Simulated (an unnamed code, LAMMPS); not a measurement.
# Settings and their price: amorphous Al2O3 (155 atoms)

Density of this cell: 2.70 g/cm³. The cell holds 155 atoms: 62 Al and 93 O. Cell: a = 12.482 Å, b = 12.482 Å, c = 12.482 Å, α = 90.0°, β = 90.0°, γ = 90.0°. 155 atoms (62 Al, 93 O) placed at random at 2.7 g/cm³, melted at 5000 K for 10 ps at fixed volume with the Morse and Coulomb pair potential with partial charges (Pedone, Malavasi, Menziani, Cormack and Segre, J. Phys. Chem. B 110, 11780 (2006)). Quenched from 5000 K to 300 K at 20 K/ps and fixed volume, held 5 ps, then minimised at fixed cell.

Geometry: as built.

Reference run: Kohn-Sham DFT, PBE, PAW (set soft_2), plane waves (unnamed code), cutoff 420 eV, Γ point, fixed occupations.

* r.m.s. force component: 0.3785 eV/Å
* pressure: 1.599 GPa
* gap (highest filled to lowest empty level): 2.898 eV
* SCF cycles: 9
* time: 56 s on 8 threads of Arm Neoverse N1, shared host

**Question.** The same geometry is run again with each of these changes. How far do the results move, and how long does each run take?
- functional PBE0
- k-mesh 2×2×2
- rPW86 exchange with PBE correlation+rVV10
- cutoff 300 eV
- own harder PAW set (930 eV)
- functional revPBE
- functional LDA
- support functions medium
- repeat of the reference

Differences are against the plane-wave reference (Kohn-Sham DFT, PBE, PAW (set soft_2), plane waves), whose r.m.s. force component is 0.378 eV/Å. Energies are set beside the reference only for runs with its functional, potentials and electron count. The program adds a Pulay correction for the finite basis to its stress, so pressure follows the cutoff otherwise than in a code without one. Times are for 8 threads of Arm Neoverse N1, shared host. The reference's time includes ELF and grids, which some other runs skip.

| run | Δ force, r.m.s. (meV/Å) | share of r.m.s. force (%) | Δ energy (meV/atom) | Δ pressure (GPa) | Δ gap (eV) | cycles | time | host memory (GiB) |
| --- | --- | --- | --- | --- | --- | --- | --- | --- |
| reference | - | - | - | - | - | 9 | 56 s | 2.9 |
| functional PBE0 | 92.5 | 24.4 | - | -4.88 | 2.40 | 17 | 13 min | 8.2 |
| k-mesh 2×2×2 | 1.05 | 0.279 | -0.276 | 0.0025 | 0.0024 | 9 | 8 min | 11 |
| rPW86 exchange with PBE correlation+rVV10 | 38.2 | 10.1 | - | -0.137 | -0.195 | 10 | 62 s | 3.3 |
| cutoff 300 eV | 45.6 | 12.1 | 271 | 0.230 | -0.0448 | 11 | 32 s | 1.9 |
| own harder PAW set (930 eV) | 6.00 | 1.58 | - | 0.0218 | 0.0182 | 13 | 4.3 min | 10 |
| functional revPBE | 32.6 | 8.62 | - | 2.58 | 0.123 | 9 | 46 s | 2.9 |
| functional LDA | 103 | 27.2 | - | -7.41 | -0.134 | 10 | 47 s | 2.7 |
| support functions medium | 0.869 | 0.230 | -4.46 | 0.0047 | 6.0e-4 | 13 | 3.3 min | 4.4 |
| repeat of the reference | 0 | 1.0e-4 | 0 | 0 | 0 | 9 | 46 s | 2.9 |

Among the changes of functional, dispersion, potentials or spin set against this reference, functional LDA moves the forces most, by 103 meV/Å r.m.s. (27 %). Among numerical settings the force difference runs from 0.87 meV/Å (support functions medium) to 46 meV/Å (cutoff 300 eV). At 155 atoms the run with support functions medium takes roughly 3.5 times the time of plane waves (whose run also made extra analyses, so the like-for-like ratio is larger), in 13 SCF cycles against 9. In energy the support functions at preset levels lie below plane waves at 420 eV. Their grid holds more waves than that cutoff, so part of the difference is likely the reference's own basis error. The gap changes by +2.40 eV with PBE0. 

[Hosts, paths, dates, database ids (printed as entryN), source tags and the programs' standing remarks are cut or masked in the printed files.]
